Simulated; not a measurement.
# The hydrogen on a lattice site H_F in KF (Fm-3m) at charge +1, part 2 of 3

Aim: the structure, spin and electronic states of H_F in KF (Fm-3m) with charge +1. The model is a cell of 54 host atoms with 1 F taken out and 1 H put in.

Plane-wave PAW DFT, PBEsol and HSE06; relaxation and single points of a defect supercell at fixed charge in a uniform background.

So far: The structure; Relaxation, PBEsol.

### 3. Relaxing the atoms, HSE06

Level of this step: plane-wave PAW DFT, HSE06; relaxation of all atoms of a supercell at fixed charge in a uniform background; PAW set soft_1.

A change of functional changes the forces, most of all where a carrier localises, so the structure is relaxed again under HSE06.

The sampling is now the zone centre alone.

Input file qp1_M1.hrelax/input.yaml:

```yaml
crystal:
  checkpoint: "../qp1_M1.relax.run"
  host: checkpoint
total_charge: 1
basis:
  ecutwfc: 420
  xc_grid: 2
hamiltonian:
  xc: hse06
  pseudopotentials: { kind: paw, paw: { folder: soft_1 } }
kpoints:
  mp_grid: { grid: [1, 1, 1] }
magnetization:
  spin_polarized: true
  initial_magnetization: 1
  spin_locking: { lock_magnetization: hard }
scf:
  occupations: { method: fixed }
  max_iter: 80
output:
  forces: true
  charged_corrections:
    epsilon: 2.02
    static_epsilon: 6.21
    defect_position: [0.5, 0.5, 0.5]
relax:
  f_tol: 0.03
  max_steps: 40
  escape_saddle: false
checkpoint:
  read: "../qp1_M1.relax.run"
  write: "../qp1_M1.hrelax.run"
  compress: false
  write_wavefunctions: true
  write_every: 100000
```

Run with:

```bash
$ dft run input.yaml --threads 8 --pin off --max-ram 18841MiB --backend cpu --events-out ev --progress --plain --runs-dir out
```

Numbers of over 12 decimals in the logs are rounded to 6 here.

Output:

```text
[...]
Warning: checkpoint.read: hamiltonian.xc differs: saved pbesol, current hse06; the SCF iterates under this deck's functional from the saved state
crystal.checkpoint: the structure is that of <dir>, a `relax` run, at its step 4: its result, under pbesol at a charge of 1 e; 54 atoms read, 0 with a starting moment; this deck's functional is hse06; crystal.structure_sha256 for this input is
exact exchange: scf.exx.singularity resolves to wigner_seitz, which cuts the screened interaction at the faces of the exchange supercell's Wigner-Seitz cell, so that each pair interacts once, at the shortest of its separations (the periodic images that this [...]
[...]
davidson cushion auto → on  (no smearing: the cushion is to keep the highest requested band from converging to the state above it; pin scf.eigensolver.cushion to override)
Crystal: 54 atoms, lattice volume = 1009.949 Å³
Basis set: ecut = 420 eV, 19795 PW (Γ), exchange–correlation on 160×160×160 points (8 copies of the dense FFT grid, shifted against one another)
Bands: 267, of which v1, the nominal top of the filled ones, is band 213 counted from 1 (212 counted from 0)
Symmetry: 1 space group operations
[...]
k-points: 1
[...]
Starting moments: Σ|m| = 1 μB on 54 of 54 sites; this step starts from the density that it was given
[...]
iter 1 solved again at ethr=2.76e-4 eV; its pass at ethr=1.00e-1 eV (dr2=1.17e0 eV) is discarded
[...]
SCF iter   8: F=-62625.637880 eV  HF=-62625.637880 eV  |F-HF|=1.52e-7  |Δ(HF+E_count)|=   4.99e-6  Δρ=1.97e-6 (↑1.65e-6 ↓1.97e-6)  dr2=8.37e-8  dr2_m=8.42e-9  M=1.000 μB ∫|m|=1.025 μB  ethr=7.64e-11  ⟨swp⟩=8.0  Hψ=1858  notcnv=0  defer=1
SCF 1 converged in 8 iterations: F = -62625.637880 eV  dr2 = 8.37e-8
[...]
Exchange kernel: α = 0.2500, screened, ω = 0.2079 Å⁻¹, Wigner–Seitz truncation, v(0) = 920.7640 eV·Å³, q-mesh 1×1×1, nearest image of the exchange supercell L = 11.26 Å, pair-density grid 45×45×45, without the augmentation charges, whose exchange is taken in [...]
Frozen-core exchange: fock
[...]
SCF iter   1: F=—  HF=-62644.788193 eV  |F-HF|=—  |Δ(HF+E_count)|=         —  Δρ=3.70e-3 (↑3.64e-3 ↓3.70e-3)  dr2=6.55e-1  dr2_m=6.96e-5  M=1.000 μB ∫|m|=1.031 μB  β_m=0.30  ethr=7.64e-5  ⟨swp⟩=5.0  Hψ=2918  notcnv=0
eigensolver tolerance schedule calibrated: the retry pair's looser diagonalisation under-reported the residual by θ = 0.49 (0.16/decade); [...]
SCF iter   2: F=—  HF=-62644.699521 eV  |F-HF|=—  |Δ(HF+E_count)|=   8.87e-2  Δρ=1.96e-3 (↑1.94e-3 ↓1.96e-3)  dr2=1.61e-1  dr2_m=5.03e-5  M=1.000 μB ∫|m|=1.025 μB  β_m=0.41  ethr=6.07e-5  ⟨swp⟩=3.0  Hψ=1379  notcnv=0
[...]
SCF iter   7: F=-62644.656196 eV  HF=-62644.656203 eV  |F-HF|=7.11e-6  |Δ(HF+E_count)|=   4.87e-5  Δρ=1.86e-5 (↑1.64e-5 ↓1.86e-5)  dr2=1.06e-5  dr2_m=5.05e-8  M=1.000 μB ∫|m|=1.022 μB  ethr=2.67e-8  ⟨swp⟩=5.0  Hψ=1631  notcnv=0
SCF 2 stopped early in 7 iterations: F = -62644.656196 eV  dr2 = 1.06e-5
  Residual-converged pass: ⟨swp⟩=3.0  Hψ=1481  notcnv=0  max |occ|·‖R‖ = 5.5e-6 eV (tolerance 6.7e-6 eV)  dr2=1.06e-5  dr2_m=5.10e-8  dr2_onsite=3.88e-7  max |Δocc| = 0.0e0
hybrid outer 1: dexx = +1.024e-1 eV, tail = 1.61e-4 eV
SCF iter   1: F=—  HF=-62644.657454 eV  |F-HF|=—  |Δ(HF+E_count)|=         —  Δρ=1.96e-5 (↑1.90e-5 ↓1.96e-5)  dr2=5.79e-6  dr2_m=1.02e-8  M=1.000 μB ∫|m|=1.022 μB  β_m=0.30  ethr=1.89e-7  ⟨swp⟩=3.5  Hψ=1345  notcnv=0
[...]
SCF iter   5: F=-62644.657456 eV  HF=-62644.657456 eV  |F-HF|=6.18e-8  |Δ(HF+E_count)|=   4.57e-8  Δρ=1.73e-6 (↑1.61e-6 ↓1.73e-6)  dr2=7.47e-8  dr2_m=1.03e-10  M=1.000 μB ∫|m|=1.022 μB  ethr=6.27e-11  ⟨swp⟩=4.0  Hψ=1219  notcnv=0
SCF 3 converged in 5 iterations: F = -62644.657456 eV  dr2 = 7.47e-8
[...]
hybrid outer 2: dexx = +1.911e-6 eV, tail = 1.99e-7 eV, Δε = 1.10e-3 eV (about 4.18e-5 eV left of the loop's levels), ΔF = 9.89e-4 eV/Å (tail 2.88e-4)
this state was not tested for a lower state beside it, because the functional holds exact exchange (a hybrid, or Hartree-Fock), whose exchange loop this test does not read (fock_operator); [...]
relax step   1: F+E_penalty+E_count = -62644.65745628 eV  Δ(F+E_penalty+E_count) = +0.000e0 eV  max|allowed force component| = 2.968e-2 eV/Å  Δτ_max = 0.0000 Å  (20 SCF iters, accepted)
hybrid SCF converged: 2 outer / 12 inner (+8 warm-up), last move |dexx| = 1.91e-6 eV, tail = 1.99e-7 eV
Magnetization: 1.0000 μB (213.0000 up, 212.0000 down)
Absolute magnetization: 1.0227 μB (∫|ρ↑−ρ↓|, with the PAW one-centre terms)
[...]
Per-site moments (μB) at R_I (Å): [(3.091903962638995e-5, 1.081410), (1.2764713941440076e-7, 1.091864), (4.945614048517604e-6, 1.092006), [... 51 left out ...]
Free energy (F): -62644.657456 eV
[...]
Internal energy: -62644.657456 eV  (E = F + TS)
E sigma→0 (E₀):  -62644.657456 eV
Fermi energy:    0.055748 (↑ 0.055198, ↓ 0.055748) eV
[...]
--- Forces (eV/Å), atoms counted from 1 ---
  atom   1  K      0.00002237    -0.00062114     0.00039438
  atom   2  F      0.00238216     0.00256646     0.00267228
  [... 7 atoms left out ...]
  atom  10  F     -0.00008055     0.00281046     0.00174507
  [... 11 atoms left out ...]
  atom  22  F      0.00069196     0.00056820     0.00226601
  [... 1 atom left out ...]
  atom  24  F     -0.00059346    -0.00172371     0.00132850
  [... 3 atoms left out ...]
  atom  28  H     -0.00433420     0.00094926     0.00045892
  atom  29  K     -0.00027530    -0.00067791     0.02912072
  [... 3 atoms left out ...]
  atom  33  K     -0.00078577     0.02757070    -0.00023522
  [... 1 atom left out ...]
  atom  35  K     -0.02690703     0.00187082    -0.00037080
  [... 9 atoms left out ...]
  atom  45  K      0.02967619     0.00090186     0.00090096
  [... 1 atom left out ...]
  atom  47  K      0.00088937    -0.02757415     0.00084575
  [... 3 atoms left out ...]
  atom  51  K      0.00032513    -0.00015585    -0.02843175
  [... 3 atoms left out ...]
  max |Σ_I F_I| component: 2.14e-5 eV/Å
--- Charged-cell corrections in eV (Makov–Payne, q = +1.000 e, ε = 6.210) ---
[...]
E_corr1          = +0.333762  (monopole, q²α_M/2εL)
[...]
--- Band table (eV) ---
[...]
guard bands above this table: 25 of the run's 267 bands. The solve was not asked for them (output.publish_guard_bands: true or output.eigenvalues: true publishes all)
--- Relaxed structure (1 steps of the walk, 1 accepted, 0 SCFs on fresh bases) ---
  F+E_penalty+E_count = -62644.65745628 eV   max|allowed force component| = 2.968e-2 eV/Å
  atoms:
    - { symbol: K, position: [0.000228, 0.000406, -0.000238] }
    - { symbol: F, position: [0.166512, 0.166631, 0.165887] }
    [... 7 atoms left out ...]
    - { symbol: F, position: [0.173191, 0.500522, 0.499706] }
    [... 11 atoms left out ...]
    - { symbol: F, position: [0.500109, 0.173470, 0.499814] }
    [... 1 atom left out ...]
    - { symbol: F, position: [0.500246, 0.173422, 0.826759] }
    [... 3 atoms left out ...]
    - { symbol: H, position: [0.499240, 0.501198, 0.500377] }
    - { symbol: K, position: [0.320702, 0.321034, 0.679281] }
    [... 3 atoms left out ...]
    - { symbol: K, position: [0.320828, 0.679940, 0.320285] }
    [... 1 atom left out ...]
    - { symbol: K, position: [0.320703, 0.680022, 0.679092] }
    [... 9 atoms left out ...]
    - { symbol: K, position: [0.679506, 0.321081, 0.320355] }
    [... 1 atom left out ...]
    - { symbol: K, position: [0.679667, 0.321040, 0.679024] }
    [... 3 atoms left out ...]
    - { symbol: K, position: [0.679718, 0.679772, 0.320356] }
    [... 3 atoms left out ...]
```

Elapsed: 94 s, on 8 threads of Arm Neoverse V2, shared host; peak memory 2.9 GiB.

No atom moved by 0.005 Å in the relaxation.

The largest force component ends at 0.0297 eV/Å, within the tolerance of 0.03 eV/Å.

### 4. Single point on the relaxed structure

Exact exchange opens the gap and lessens the self-interaction that spreads bound carriers; this run is a single point that starts from the saved hybrid relaxation. This run also reports how far each state near the gap is spread, and the spin density at the nuclei.

The sampling is now one point at (¼, ¼, ¼).

Input file qp1_M1.hybq/input.yaml:

```yaml
crystal:
  checkpoint: "../qp1_M1.hrelax.run"
  host: checkpoint
total_charge: 1
basis:
  ecutwfc: 420
  xc_grid: 2
hamiltonian:
  xc: hse06
  pseudopotentials: { kind: paw, paw: { folder: soft_1 } }
kpoints:
  mp_grid: { grid: [1, 1, 1], shift: [0.25, 0.25, 0.25] }
magnetization:
  spin_polarized: true
  initial_magnetization: 1
  spin_locking: { lock_magnetization: hard }
scf:
  occupations: { method: fixed }
  max_iter: 80
output:
  forces: true
  charged_corrections:
    epsilon: 2.02
    static_epsilon: 6.21
    defect_position: [0.5, 0.5, 0.5]
  eigenvalues: true
  eigenstates: { localisation: true }
  populations: true
  efg: {}
  write_density: true
  write_potential: true
  volumetric_format: npy
checkpoint:
  read: "../qp1_M1.hrelax.run"
  write: "../qp1_M1.hybq.run"
  compress: false
  write_wavefunctions: false
  write_every: 100000
```

Output:

```text
[...]
Warning: kpoints.mp_grid.shift: disabling space-group detection — at a shift other than 0 and half a step a hybrid functional's run that is held to the crystal's symmetry can end above its lowest state, and by default nothing tells of it, so the full k-mesh [...]
[...]
Crystal: 54 atoms, lattice volume = 1009.949 Å³
Basis set: ecut = 420 eV, 19795 PW (Γ), exchange–correlation on 160×160×160 points (8 copies of the dense FFT grid, shifted against one another)
Bands: 267, of which v1, the nominal top of the filled ones, is band 213 counted from 1 (212 counted from 0)
Symmetry: 1 space group operations
k-points: 1
[...]
Stability of the state it starts from, as read at its close in the collinear treatment: not read, because the functional holds exact exchange (a hybrid, or Hartree-Fock), whose exchange loop this test does not read (fock_operator); its run was given moments
[...]
E_corr1          = +1.026070  (monopole, q²α_M/2εL)
  F Makov-Payne    = n/a  (the rows are of the electrons' constant alone; dft place-levels tells what screens the charge)
[...]
--- Band table (eV) ---
[...]
--- Löwdin populations: 54 sites ---
  site symbol       q [e]    m [muB]
     0      K      8.1261     0.0002
     1      F      7.8029    -0.0000
  [... 7 atoms left out ...]
     9      F      7.8023     0.0012
  [... 11 atoms left out ...]
    21      F      7.8023     0.0011
  [... 1 atom left out ...]
    23      F      7.8024     0.0011
  [... 3 atoms left out ...]
    27      H      0.9533     0.9282
    28      K      8.1247     0.0088
  [... 3 atoms left out ...]
    32      K      8.1247     0.0088
  [... 1 atom left out ...]
    34      K      8.1248     0.0089
  [... 9 atoms left out ...]
    44      K      8.1246     0.0087
  [... 1 atom left out ...]
    46      K      8.1247     0.0088
  [... 3 atoms left out ...]
    50      K      8.1247     0.0088
  [... 3 atoms left out ...]
  spilling = 0.004251 (of n_electrons = 425.000000)
[key lines of the parts left out:]
Magnetization: 1.0000 μB (213.0000 up, 212.0000 down)
Free energy (F): -62644.664501 eV
Fermi energy:    0.031912 (↑ 0.031403, ↓ 0.031912) eV
```

Elapsed: 4.6 min, on 8 threads; peak memory 4.8 GiB.

Under HSE06 at one point at (¼, ¼, ¼) the largest force component on this structure is 0.03 eV/Å.

From eigenstates.tsv, first k-point; energies on the run's zero. The participation number counts the atoms that a state is spread over, of 54; bands count from 0.

| spin | band | energy (eV) | occupation | participation | largest share on | share |
| --- | --- | --- | --- | --- | --- | --- |
| down | 206 | 0.001 | 1.00 | 11.3 | F2 | 0.14 |
| down | 207 | 0.001 | 1.00 | 11.3 | F2 | 0.14 |
| down | 208 | 0.003 | 1.00 | 13.6 | F2 | 0.12 |
| down | 209 | 0.005 | 1.00 | 11.1 | F8 | 0.12 |
| down | 210 | 0.032 | 1.00 | 14.4 | F52 | 0.10 |
| down | 211 | 0.032 | 1.00 | 14.4 | F48 | 0.10 |
| down | 212 | 4.643 | 0.00 | 1.6 | H28 | 0.78 |
| down | 213 | 8.668 | 0.00 | 52.8 | H28 | 0.03 |
| down | 214 | 9.645 | 0.00 | 23.5 | H28 | 0.15 |
| down | 215 | 9.761 | 0.00 | 11.2 | H28 | 0.24 |
| down | 216 | 9.761 | 0.00 | 11.3 | H28 | 0.24 |
| up | 207 | 0.001 | 1.00 | 11.1 | F2 | 0.15 |
| up | 208 | 0.001 | 1.00 | 11.1 | F2 | 0.15 |
| up | 209 | 0.003 | 1.00 | 13.5 | F2 | 0.12 |
| up | 210 | 0.005 | 1.00 | 11.1 | F8 | 0.12 |
| up | 211 | 0.031 | 1.00 | 14.3 | F52 | 0.10 |
| up | 212 | 0.031 | 1.00 | 14.3 | F48 | 0.10 |
| up | 213 | 8.556 | 0.00 | 53.3 | H28 | 0.03 |
| up | 214 | 9.387 | 0.00 | 11.2 | H28 | 0.26 |
| up | 215 | 9.433 | 0.00 | 7.2 | H28 | 0.33 |
| up | 216 | 9.433 | 0.00 | 7.2 | H28 | 0.33 |
| up | 217 | 10.157 | 0.00 | 43.1 | H28 | 0.08 |

Under HSE06 at one point at (¼, ¼, ¼), the highest filled state is spin down, spread over 14 of 54 atoms, and the lowest empty one, 4.61 eV above it, is spin down, spread over 2 of 54 atoms.

Löwdin populations of the atoms near the centre, and their excess over far atoms of the same element, which can also hold differences between inequivalent host sites (the log counts sites from 0):

| atom | distance from the centre (Å) | electrons | excess |
| --- | --- | --- | --- |
| H28 | 0.01 | 0.953 | - |
| K29 | 2.85 | 8.125 | 0.000 |
| K45 | 2.86 | 8.125 | 0.000 |
| K47 | 2.86 | 8.125 | 0.000 |
| K33 | 2.86 | 8.125 | 0.000 |
| K35 | 2.86 | 8.125 | 0.000 |
| K51 | 2.86 | 8.125 | 0.000 |
| F22 | 3.68 | 7.802 | -0.001 |

The largest moments in the atoms' spheres: H28 0.86, K35 0.00, K33 0.00, K29 0.00, K51 0.00, K47 0.00 μB.

Isotropic hyperfine couplings from the contact spin densities (Fermi contact term with core polarisation, no dipolar part), the largest:

| atom | isotope | distance from the centre (Å) | contact spin density (e/Å³) | A (MHz) |
| --- | --- | --- | --- | --- |
| H28 | 1H | 0.01 | 2.23 | 1476.9 |
| K35 | 39K | 2.86 | 0.0634 | 2.0 |
| K33 | 39K | 2.86 | 0.0618 | 1.9 |
| K29 | 39K | 2.85 | 0.0613 | 1.9 |
| K51 | 39K | 2.86 | 0.0608 | 1.9 |
| K47 | 39K | 2.86 | 0.0608 | 1.9 |
| K45 | 39K | 2.86 | 0.0590 | 1.8 |
| F18 | 19F | 5.34 | 0.00272 | 1.7 |
| F14 | 19F | 5.34 | 0.00267 | 1.7 |
| F6 | 19F | 5.34 | 0.00266 | 1.7 |

Spin density in the ac plane at fractional y = 0.500, through the centre, with atoms of F and H within 0.45 Å of it.

Values in units of 1e-1 e/Å³, 13 rows by 16 columns, each cell a mean:
```
0.0 0.0 0.0 0.0 0.0 0.0 0.0 0.0 0.0 0.0 0.0 0.0 0.0 0.0 0.0 0.0
0.0 0.0 0.0 0.0 0.0 0.0 0.0 0.0 0.0 0.0 0.0 0.0 0.0 0.0 0.0 0.0
0.0 0.0 0.0 0.0 0.0 0.0 0.0 0.0 0.0 0.0 0.0 0.0 0.0 0.0 0.0 0.0
0.0 0.0 0.0 0.0 0.0 0.0 0.0 0.0 0.0 0.0 0.0 0.0 0.0 0.0 0.0 0.0
0.0 0.0 0.0 0.0 0.0 0.0 0.1 0.1 0.0 0.0 0.0 0.0 0.0 0.0 0.0 0.0
0.0 0.0 0.0 0.0 0.0 0.1 0.5 1.9 1.1 0.1 0.0 0.0 0.0 0.0 0.0 0.0
0.0 0.0 0.0 0.0 0.0 0.0 0.3 3.7 6.1 0.8 0.1 0.0 0.0 0.0 0.0 0.0
0.0 0.0 0.0 0.0 0.0 0.0 0.0 0.3 1.0 0.6 0.1 0.0 0.0 0.0 0.0 0.0
0.0 0.0 0.0 0.0 0.0 0.0 0.0 0.0 0.0 0.1 0.0 0.0 0.0 0.0 0.0 0.0
0.0 0.0 0.0 0.0 0.0 0.0 0.0 0.0 0.0 0.0 0.0 0.0 0.0 0.0 0.0 0.0
0.0 0.0 0.0 0.0 0.0 0.0 0.0 0.0 0.0 0.0 0.0 0.0 0.0 0.0 0.0 0.0
0.0 0.0 0.0 0.0 0.0 0.0 0.0 0.0 0.0 0.0 0.0 0.0 0.0 0.0 0.0 0.0
0.0 0.0 0.0 0.0 0.0 0.0 0.0 0.0 0.0 0.0 0.0 0.0 0.0 0.0 0.0 0.0
```
Columns run along a (11.3 Å), rows up along c (11.3 Å). Atoms in or near the plane, at fractional coordinates: F at (0.17, 0.17), F at (0.17, 0.50), F at (0.17, 0.83), F at (0.50, 0.17), H at (0.50, 0.50), F at (0.50, 0.83), F at (0.83, 0.17), F at (0.83, 0.50), F at (0.83, 0.83).

(Continued in part 3 of 3.)

[Logs are printed without paths, hosts, clocks, repeated set-up lines and the standing remarks that a program may print on its own settings, such as how far it seeks lower states.]

[Hosts, paths, dates, database ids (printed as entryN), source tags and the programs' standing remarks are cut or masked in the printed files.]

[A defect's name tells the site on which it was built; relaxed atoms can leave that site.]

[For some hosts the program warned that the k-mesh of the response run may be too coarse for force constants and the static dielectric constant; such warnings are not shown here.]
